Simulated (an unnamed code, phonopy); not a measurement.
Computed results, one entry a study.

### Quasi-harmonic thermodynamics of CsH (Fm-3m)

It takes space group Fm-3m (No. 225, cubic). The conventional cell has a = 6.097 Å, b = 6.097 Å, c = 6.097 Å, α = 90.00°, β = 90.00°, γ = 90.00°. Cs has 6 H at 3.05 Å nearest. Nearest to H lie 6 Cs at 3.05 Å. Farther neighbours are not listed.

```xyz
2
Lattice="0.0000 3.0486 3.0486 3.0486 0.0000 3.0486 3.0486 3.0486 0.0000" Properties=species:S:1:pos:R:3 pbc="T T T"
Cs    0.0000    0.0000    0.0000
H     3.0486    3.0486    3.0486
```

* method: DFT LDA, scalar-relativistic, plane waves, PAW
* program: the unnamed code and phonopy 4.10.0
* settings of one run: cutoff 487.2 eV, 8×8×8 k-mesh, fixed occupations, highest temperature 500 K, 4×4×4 q-mesh
* cost: 7 runs, 23 min in all on 2 threads of Arm Neoverse V2, shared host (the runs of this entry)
* notes: The database entry behind the starting cell differs from later determinations by our own check (0.1 to 0.3 % short, probably kX units). The program’s warnings: thermal expansion settings.
* settings of these figures: LDA, 487.2 eV, k 8×8×8, q 4×4×4
* volume expansion coefficient at 298 K: 101.5 1e-6/K
* C_P at 298 K: 20.37 J/mol-atom/K
* entropy at 298 K: 36.27 J/mol-atom/K
* isothermal bulk modulus at 298 K: 9.621 GPa
* Grüneisen parameter at 298 K: 0.8823
* volume at 298 K: 29.76 Å³/atom
* principal linear expansion coefficients at 298 K: 33.83, 33.83, 33.83 1e-6/K

Near room temperature CsH expands by 101 × 10⁻⁶/K in volume by LDA, with C_P = 20.4 J/(mol K) per mole of atoms and B_T = 9.62 GPa. C_P at room temperature is 82 % of the classical 3R an atom; C_V is 80 %, and the rest is expansion work.

[Logs are printed without paths, hosts, clocks, repeated set-up lines and the standing remarks that a program may print on its own settings, such as how far it seeks lower states.]

[Hosts, paths, dates, database ids (printed as entryN), source tags and the programs' standing remarks are cut or masked in the printed files.]

[A step with changed settings may run another functional than the one named; its input shows which.]
